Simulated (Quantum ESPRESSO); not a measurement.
# CsBr (Pm-3m): phonons by linear response

Wanted: phonon bands, density of states and zone-centre response of CsBr (Pm-3m).

Calculated with Quantum ESPRESSO 7.5; DFT LDA, scalar-relativistic, plane waves, PseudoDojo norm-conserving pseudopotentials.

This is a report of a sequence of runs, with most program output left out.

The database entry behind the starting cell differs from later determinations by our own check (0.1 to 0.3 % short, probably kX units), so it need not match the best structure at ambient conditions.

**1. Set-up**

Symmetry: Pm-3m, No. 221, cubic system. Conventional cell: a = 4.286 Å, b = 4.286 Å, c = 4.286 Å, α = 90.00°, β = 90.00°, γ = 90.00°. Nearest to Cs lie 8 Br at 3.71 Å. Nearest to Br lie 8 Cs at 3.71 Å. Farther neighbours and most contacts between anions are not listed.

Coordinates:

```
Cs Br
1.0
     4.28600    0.00000    0.00000
     0.00000    4.28600    0.00000
     0.00000    0.00000    4.28600
Cs Br
1 1
Cartesian
  0.0000 0.0000 0.0000
  2.1430 2.1430 2.1430
```

**2. A first look**

Before anything dear is run, a loose run with smearing shows whether this is a metal and how far the cell is from rest.

Contents of probe.in:

```
&CONTROL
  calculation = 'scf'
  prefix      = 'x'
  outdir      = './tmp'
  pseudo_dir  = './pseudo'
  tprnfor     = .true.
  tstress     = .true.
  verbosity   = 'high'
/
&SYSTEM
  ibrav       = 1
  celldm(1)   = 8.09936617
  nat         = 2
  ntyp        = 2
  ecutwfc     = 53.0
  occupations = 'smearing'
  smearing    = 'gaussian'
  degauss     = 0.01
/
&ELECTRONS
  conv_thr         = 1.0d-07
  mixing_beta      = 0.7
  electron_maxstep = 100
/
ATOMIC_SPECIES
 Cs    132.9055  Cs.upf
 Br     79.9040  Br.upf
ATOMIC_POSITIONS crystal
 Cs     0.000000000   0.000000000   0.000000000
 Br     0.500000000   0.500000000   0.500000000
K_POINTS automatic
 4 4 4 0 0 0
```

Launch:

```
$ OMP_NUM_THREADS=1 mpirun -n 4 pw.x -nk 4 -in probe.in > probe.out
```

Wall time 2.6 s (4 MPI ranks of Arm Neoverse V1, shared host); 10 s of CPU time.

This step gave:

```
volume per atom   : 39.37 Å³
pressure          : -1.692 GPa
gap on the k-mesh : 4.132 eV
```

A gap of 4.1 eV opens on this mesh, so the crystal is taken as an insulator; the start stands at -1.7 GPa.

**3. Relaxing the cell and atoms**

The relaxation runs at a cutoff a fifth above that of the response, since stress converges more slowly with the basis than frequencies do. Forces and stress are brought to rest with tight thresholds.

Contents of relax.in:

```
&CONTROL
  calculation   = 'vc-relax'
  prefix        = 'x'
  outdir        = './tmp'
  pseudo_dir    = './pseudo'
  tprnfor       = .true.
  tstress       = .true.
  forc_conv_thr = 2.0d-05
  etot_conv_thr = 1.0d-07
  nstep         = 40
/
&SYSTEM
  ibrav       = 1
  celldm(1)   = 8.09936617
  nat         = 2
  ntyp        = 2
  ecutwfc     = 64
  occupations = 'fixed'
  nbnd        = 10
/
&ELECTRONS
  conv_thr         = 1.0d-11
  mixing_beta      = 0.7
  electron_maxstep = 100
/
&IONS
/
&CELL
  press_conv_thr = 0.2
/
ATOMIC_SPECIES
 Cs    132.9055  Cs.upf
 Br     79.9040  Br.upf
ATOMIC_POSITIONS crystal
 Cs     0.000000000   0.000000000   0.000000000
 Br     0.500000000   0.500000000   0.500000000
K_POINTS automatic
 6 6 6 0 0 0
```

Launch:

```
$ OMP_NUM_THREADS=1 mpirun -n 4 pw.x -nk 4 -in relax.in > relax.out
```

Elapsed: 42 s, on 4 MPI ranks.

Relaxation path:

| step | energy less that of the first step (eV) | largest force (eV/Å) | pressure (GPa) | volume (Å³) |
| --- | --- | --- | --- | --- |
| 1 | 0.0000 | 0.0000 | -1.70 | 78.73 |
| 2 | -0.0070 | 0.0000 | -1.59 | 78.05 |
| 3 | -0.0165 | 0.0000 | -1.43 | 77.04 |
| 4 | -0.0287 | 0.0000 | -1.15 | 75.54 |
| 5 | -0.0413 | 0.0000 | -0.67 | 73.32 |
| 6 | -0.0466 | 0.0000 | 0.11 | 70.46 |
| 7 | -0.0467 | 0.0000 | -0.01 | 70.86 |
| 8 | -0.0467 | 0.0000 | 0.00 | 70.83 |
| 9 | -0.0466 | 0.0000 | 0.00 | 70.83 |

| conventional cell, symmetrised | before | after | change |
| --- | --- | --- | --- |
| a (Å) | 4.286 | 4.138 | -3.5 % |
| b (Å) | 4.286 | 4.138 | -3.5 % |
| c (Å) | 4.286 | 4.138 | -3.5 % |
| volume (Å³/atom) | 39.37 | 35.42 | -10.0 % |

Final coordinates:

```cif
data_structure
_symmetry_space_group_name_H-M 'P 1'
_symmetry_Int_Tables_number 1
_cell_length_a 4.1376
_cell_length_b 4.1376
_cell_length_c 4.1376
_cell_angle_alpha 90.000
_cell_angle_beta 90.000
_cell_angle_gamma 90.000
_cell_volume 70.83
loop_
_atom_site_label
_atom_site_type_symbol
_atom_site_fract_x
_atom_site_fract_y
_atom_site_fract_z
_atom_site_occupancy
Cs1 Cs 0.00000 0.00000 0.00000 1
Br2 Br 0.50000 0.50000 0.50000 1
```

The last row of the table of steps is pw.x's closing run on a basis chosen anew for the final cell, so its energy can jump.

Read from the output:

| Quantity | Value |
| --- | --- |
| volume per atom | 35.42 Å³ |
| pressure | 0 GPa |
| gap on the k-mesh | 4.531 eV |

The volume changes by -10.0 % from the cell with which this run began.

**4. Self-consistent run for the response**

The response is built on this ground state, so it is converged far tighter than an energy would need. With a gap, occupations are fixed, which also allows the response to an electric field.

Contents of scf.in:

```
&CONTROL
  calculation = 'scf'
  prefix      = 'x'
  outdir      = './tmp'
  pseudo_dir  = './pseudo'
  tprnfor     = .true.
  tstress     = .true.
/
&SYSTEM
  ibrav       = 1
  celldm(1)   = 7.81894285
  nat         = 2
  ntyp        = 2
  ecutwfc     = 53.0
  occupations = 'fixed'
  nbnd        = 10
/
&ELECTRONS
  conv_thr         = 1.0d-12
  mixing_beta      = 0.7
  electron_maxstep = 100
/
ATOMIC_SPECIES
 Cs    132.9055  Cs.upf
 Br     79.9040  Br.upf
ATOMIC_POSITIONS crystal
 Cs     0.000000000   0.000000000   0.000000000
 Br     0.500000000   0.500000000   0.500000000
K_POINTS automatic
 8 8 8 0 0 0
```

Launch:

```
$ OMP_NUM_THREADS=1 mpirun -n 4 pw.x -nk 4 -in scf.in > scf.out
```

Run time: 7.5 s. Hardware: 4 MPI ranks; 30 s of CPU time.

Numbers from this step:

- pressure: -0.001 GPa

The cell stands at -0.001 GPa, close enough for phonons.

**5. Phonons on a q mesh**

Linear response treats each wavevector in the unit cell, with no supercell; the 4×4×4 mesh fixes the range of the force constants to be had.

Contents of ph.in:

```
phonons
&INPUTPH
  prefix = 'x'
  outdir = './tmp'
  fildyn = 'x.dyn'
  tr2_ph = 1.0d-18
  epsil  = .true.
  ldisp  = .true.
  nq1    = 4
  nq2    = 4
  nq3    = 4
/
```

Launch:

```
$ OMP_NUM_THREADS=1 mpirun -n 4 ph.x -nk 4 -in ph.in > ph.out
```

Run time: 38 min. Hardware: 4 MPI ranks.

This step gave:

```
miss of the charge sum rule                                        : 0.001390 e
largest acoustic frequency at the zone centre before the sum rule  : 0.42 cm⁻¹
highest optical zone-centre mode (no LO-TO term)                   : 81.73 cm⁻¹
lowest optical zone-centre mode                                    : 81.73 cm⁻¹
mean high-frequency dielectric constant                            : 3.387
largest Born charge in size (third of the trace)                   : 1.332 e
lowest mode on the q mesh (acoustic ones at the zone centre apart) : 30.17 cm⁻¹
```

Frequencies (cm⁻¹) at each irreducible wavevector; negative means imaginary. Frequencies by wavevector:

| q (fractions) | star | mode 1 | mode 2 | mode 3 | mode 4 | mode 5 | mode 6 |
| --- | --- | --- | --- | --- | --- | --- | --- |
| 0 0 0 | 1 | 0.42 | 0.42 | 0.42 | 81.73 | 81.73 | 81.73 |
| 0 0 0.25 | 6 | 30.17 | 30.17 | 51.2 | 77.15 | 77.15 | 112.4 |
| 0 0 -0.5 | 3 | 46.74 | 46.74 | 69.67 | 69.67 | 81.04 | 99.36 |
| 0 0.25 0.25 | 12 | 36.83 | 36.89 | 65.2 | 72.97 | 87.93 | 95.55 |
| 0 0.25 -0.5 | 12 | 44.81 | 52.63 | 61.85 | 67.06 | 86.49 | 94.43 |
| 0 -0.5 -0.5 | 3 | 42.82 | 49.37 | 49.37 | 64.25 | 93.28 | 93.28 |
| 0.25 0.25 0.25 | 8 | 45.92 | 45.92 | 65.07 | 84.31 | 84.31 | 86.32 |
| 0.25 0.25 -0.5 | 12 | 50.88 | 55.44 | 58.42 | 79.14 | 83.82 | 91.36 |
| 0.25 -0.5 -0.5 | 6 | 54.3 | 55.79 | 55.79 | 77.95 | 90.51 | 90.51 |
| -0.5 -0.5 -0.5 | 1 | 62.65 | 62.65 | 62.65 | 86.87 | 86.87 | 86.87 |

Born charge (rows field, columns displacement), before the sum rule (e), principal values of the symmetric part by kind of site:

| atom | atoms with these values | low | middle | high | mean |
| --- | --- | --- | --- | --- | --- |
| Cs1 | 1 | 1.33 | 1.33 | 1.33 | 1.33 |
| Br2 | 1 | -1.33 | -1.33 | -1.33 | -1.33 |

In full for Br2:

```
-1.33  0.00  0.00
 0.00 -1.33  0.00
 0.00  0.00 -1.33
```

High-frequency dielectric tensor:

```
3.39 0.00 0.00
0.00 3.39 0.00
0.00 0.00 3.39
```

The acoustic modes at Γ come out as far as 0.4 cm⁻¹ from zero, where they should vanish, a small numerical error; the Born charges miss their sum rule by 0.0014 e, which is good.

**6. Force constants in real space**

The dynamical matrices of the mesh are Fourier-transformed to force constants in real space, after the long-range dipole part is taken out.

Contents of q2r.in:

```
&INPUT
  fildyn = 'x.dyn'
  zasr   = 'simple'
  flfrc  = 'x.fc'
/
```

Launch:

```
$ q2r.x < q2r.in > q2r.out
```

Elapsed: 0.51 s, on 1 thread.

**7. Dispersion**

From the force constants any wavevector is cheap; points of the mesh come back as solved, but for the sum rule and, in polar crystals, the LO-TO term at Γ; the rest is interpolation.

Contents of matdyn.in:

```
&INPUT
  asr              = 'simple'
  flfrc            = 'x.fc'
  flfrq            = 'x.freq'
  flvec            = 'x.modes'
  q_in_band_form   = .true.
  q_in_cryst_coord = .true.
/
8
  0.0000000   0.0000000   0.0000000  12  ! GAMMA
  0.0000000   0.5000000   0.0000000  12  ! X
  0.5000000   0.5000000   0.0000000  12  ! M
  0.0000000   0.0000000   0.0000000  12  ! GAMMA
  0.5000000   0.5000000   0.5000000  12  ! R
  0.0000000   0.5000000   0.0000000   1  ! X
  0.5000000   0.5000000   0.5000000  12  ! R
  0.5000000   0.5000000   0.0000000   1  ! M
```

Launch:

```
$ matdyn.x -in matdyn.in > matdyn.out
```

Wall time 0.52 s (1 thread).

Read from the output:

* lowest frequency on the path: 0 cm⁻¹

Matdyn.x, sum rule simple. The phonon branches at the labelled points (cm⁻¹):

| point | branch 1 | branch 2 | branch 3 | branch 4 | branch 5 | branch 6 |
| --- | --- | --- | --- | --- | --- | --- |
| Γ | 0 | 0 | 0 | 82 | 82 | 118 |
| halfway | 30 | 30 | 51 | 77 | 77 | 112 |
| X | 47 | 47 | 70 | 70 | 81 | 99 |
| halfway | 45 | 53 | 62 | 67 | 86 | 94 |
| M | 43 | 49 | 49 | 64 | 93 | 93 |
| halfway | 37 | 37 | 65 | 73 | 88 | 96 |
| Γ | 0 | 0 | 0 | 82 | 82 | 118 |
| halfway | 46 | 46 | 65 | 84 | 84 | 86 |
| R | 63 | 63 | 63 | 87 | 87 | 87 |
| halfway | 51 | 55 | 58 | 79 | 84 | 91 |
| X | 47 | 47 | 70 | 70 | 81 | 99 |
| jump to R | 63 | 63 | 63 | 87 | 87 | 87 |
| halfway | 54 | 56 | 56 | 78 | 90 | 90 |
| M | 43 | 49 | 49 | 64 | 93 | 93 |

All branches are real along the path.

**8. Sums over the zone**

Sums over the zone need many more wavevectors than were solved, so the interpolation is sampled on a dense mesh.

Contents of matdyn.in:

```
&INPUT
  asr    = 'simple'
  flfrc  = 'x.fc'
  dos    = .true.
  fldos  = 'x.dos'
  nk1    = 11
  nk2    = 11
  nk3    = 11
  deltaE = 0.3
/
```

Launch:

```
$ matdyn.x -in matdyn.in > matdyn.out
```

Wall time 1.8 s (1 thread).

Read from the output:

- share of modes beyond 3i cm⁻¹ on the dense interpolated mesh: 0
- zero-point energy per atom: 12.58 meV
- heat capacity at 300 K: 24.71 J/(mol atoms K)
- vibrational entropy at 300 K: 54.46 J/(mol atoms K)

The phonon density of states has structure finer than the step of the table below, so its rows give means over 5 cm⁻¹, whole bins alone (the curve runs from 0 to 118 cm⁻¹). Peaks (cm⁻¹: height): total 45.0: 0.138, 50.4: 0.137, 58.8: 0.111, 67.8: 0.0991, 82.2: 0.131, 84.6: 0.127, 93.0: 0.171; Br 82.2: 0.0916, 84.6: 0.0969, 93.0: 0.137; Cs 45.0: 0.124, 50.4: 0.114, 58.8: 0.0917, 65.4: 0.0623, 82.2: 0.0392.

Tetrahedra. The phonon density of states by wavenumber; means over each step; values in 1/cm⁻¹/cell:

| wavenumber (cm⁻¹) | total | Br | Cs |
| --- | --- | --- | --- |
| 5 | 2.0e-4 | 7.3e-5 | 1.2e-4 |
| 10 | 8.0e-4 | 2.9e-4 | 5.1e-4 |
| 15 | 0.00310 | 0.00112 | 0.00199 |
| 20 | 0.00596 | 0.00207 | 0.00389 |
| 25 | 0.0109 | 0.00363 | 0.00729 |
| 30 | 0.0178 | 0.00549 | 0.0123 |
| 35 | 0.0296 | 0.00817 | 0.0214 |
| 40 | 0.0509 | 0.0114 | 0.0395 |
| 45 | 0.121 | 0.0146 | 0.106 |
| 50 | 0.113 | 0.0174 | 0.0956 |
| 55 | 0.0734 | 0.0119 | 0.0615 |
| 60 | 0.0834 | 0.0149 | 0.0685 |
| 65 | 0.0787 | 0.0254 | 0.0533 |
| 70 | 0.0766 | 0.0596 | 0.0170 |
| 75 | 0.0763 | 0.0647 | 0.0116 |
| 80 | 0.0982 | 0.0711 | 0.0271 |
| 85 | 0.111 | 0.0850 | 0.0261 |
| 90 | 0.129 | 0.105 | 0.0238 |
| 95 | 0.0672 | 0.0568 | 0.0104 |
| 100 | 0.0275 | 0.0229 | 0.00457 |
| 105 | 0.0145 | 0.0107 | 0.00382 |
| 110 | 0.00939 | 0.00639 | 0.00300 |
| 115 | 0.00458 | 0.00296 | 0.00162 |

Harmonic thermodynamic functions per atom, summed over the density of states scaled to three modes an atom; melting is ignored. Thermodynamic functions:

| T (K) | F_vib (meV/atom) | S (J/mol-atom/K) | C_V (J/mol-atom/K) |
| --- | --- | --- | --- |
| 0 | 12.58 | 0 | 0 |
| 50 | 10.06 | 13.44 | 18.21 |
| 100 | -0.97 | 27.98 | 22.93 |
| 200 | -39.42 | 44.49 | 24.42 |
| 300 | -91.03 | 54.46 | 24.71 |
| 400 | -151.3 | 61.58 | 24.81 |
| 500 | -218.2 | 67.12 | 24.86 |
| 600 | -290.1 | 71.66 | 24.88 |
| 700 | -366.4 | 75.5 | 24.9 |
| 800 | -446.5 | 78.82 | 24.91 |
| 900 | -529.7 | 81.76 | 24.92 |
| 1000 | -615.8 | 84.38 | 24.92 |

At 300 K the heat capacity has reached 99 % of the Dulong-Petit value.

**9. Modes with the sum rule**

A rigid shift of the crystal must cost nothing, but grids and finite bases break this; the acoustic sum rule is imposed before the matrix is diagonalised again. With Born charges the intensities follow, and the static dielectric tensor.

Contents of dynmat.in:

```
&INPUT
  fildyn = 'x.dyn1'
  asr    = 'simple'
  fileig = 'dynmat.eig'
  lperm  = .true.
/
```

Launch:

```
$ dynmat.x -in dynmat.in > dynmat.out
```

Run time: 0.45 s. Hardware: 1 thread.

Numbers from this step:

```yaml
mean_static_dielectric_constant: 7.083
```

Unit eigenvectors of the mass-weighted matrix after the sum rule; no LO-TO term. Modes at Γ, with each element's share of the kinetic energy:

| mode | frequency (cm⁻¹) | symmetry | Cs % | Br % |
| --- | --- | --- | --- | --- |
| 1 | 0.0 | acoustic | 62 | 38 |
| 2 | 0.0 | acoustic | 62 | 38 |
| 3 | 0.0 | acoustic | 62 | 38 |
| 4 | 81.7 | T1u | 38 | 62 |
| 5 | 81.7 | T1u | 38 | 62 |
| 6 | 81.7 | T1u | 38 | 62 |

Displacements in mode 5 (81.7 cm⁻¹), the largest set to 1:
```
Cs1  0.00  0.00 -0.60
Br2  0.00  0.00  1.00
```

Degenerate modes summed, no LO-TO term. Infrared lines, with heights relative to the strongest:

| position (cm⁻¹) | lines merged | label | IR intensity, relative |
| --- | --- | --- | --- |
| 82 | 3 | T1u | 100 |

Static dielectric tensor (ions relaxed, fixed cell):

```
7.08 0.00 0.00
0.00 7.08 0.00
0.00 0.00 7.08
```

The rule moves no optical mode by more than 0.1 cm⁻¹.

**10. Sum rules set otherwise: a sum rule for molecules or wires on a crystal**

This rule also removes rotations, which suits molecules and not a crystal; it is tried to see the harm.

Contents of dynmat.in:

```
&INPUT
  fildyn = 'x.dyn1'
  asr    = 'zero-dim'
  fileig = 'dynmat.eig'
  lperm  = .true.
/
```

Launch:

```
$ dynmat.x -in dynmat.in > dynmat.out
```

It took 0.45 s on 1 thread.

The program raised no error, yet the settings are not those of a careful run.

The fault: a sum rule for molecules or wires on a crystal; 2 optical modes are projected out to zero frequency, as if they were rotations, and the static dielectric tensor is spoilt.

For a crystal the rule has to be 'simple' or 'crystal'.

Zone-centre frequencies as printed; negative means imaginary. Modes:

| mode | frequency (cm⁻¹) |
| --- | --- |
| 1 | 0 |
| 2 | 0 |
| 3 | 0 |
| 4 | 0 |
| 5 | 0 |
| 6 | 81.73 |

**11. Sum rules set otherwise (asr crystal)**

The rule can be imposed in more than one way; the choices should agree where the raw error is small.

Contents of dynmat.in:

```
&INPUT
  fildyn = 'x.dyn1'
  asr    = 'crystal'
  fileig = 'dynmat.eig'
  lperm  = .true.
/
```

Launch:

```
$ dynmat.x -in dynmat.in > dynmat.out
```

Run time: 0.44 s. Hardware: 1 thread.

Zone-centre frequencies as printed; negative means imaginary. Modes:

| mode | frequency (cm⁻¹) |
| --- | --- |
| 1 | 0 |
| 2 | 0 |
| 3 | 0 |
| 4 | 81.73 |
| 5 | 81.73 |
| 6 | 81.73 |

Against the first rule no mode moves by more than 0.1 cm⁻¹.

**12. The LO-TO splitting (1 0 0)**

A longitudinal polar mode sets up a macroscopic field that stiffens it; the term hangs on the direction from which q goes to zero.

Contents of dynmat.in:

```
&INPUT
  fildyn = 'x.dyn1'
  asr    = 'simple'
  fileig = 'dynmat.eig'
  q(1)   = 1.0
  q(2)   = 0.0
  q(3)   = 0.0
/
```

Launch:

```
$ dynmat.x -in dynmat.in > dynmat.out
```

It took 0.44 s on 1 thread.

Numbers from this step:

```yaml
highest_mode_moved_by_the_lo_to_term: 118.2 cm⁻¹
```

Zone-centre frequencies as printed; negative means imaginary. Modes:

| mode | frequency (cm⁻¹) |
| --- | --- |
| 1 | 0 |
| 2 | 0 |
| 3 | 0 |
| 4 | 81.73 |
| 5 | 81.73 |
| 6 | 118.2 |

The field moves one mode, from 82 to 118 cm⁻¹; the others stay.

(Continued in part 2 of 2.)

[Host names and launcher messages were left out of these logs when they were recorded.]

[Logs are printed without paths, hosts, clocks, repeated set-up lines and the standing remarks that a program may print on its own settings, such as how far it seeks lower states.]

[Hosts, paths, dates, database ids (printed as entryN), source tags and the programs' standing remarks are cut or masked in the printed files.]
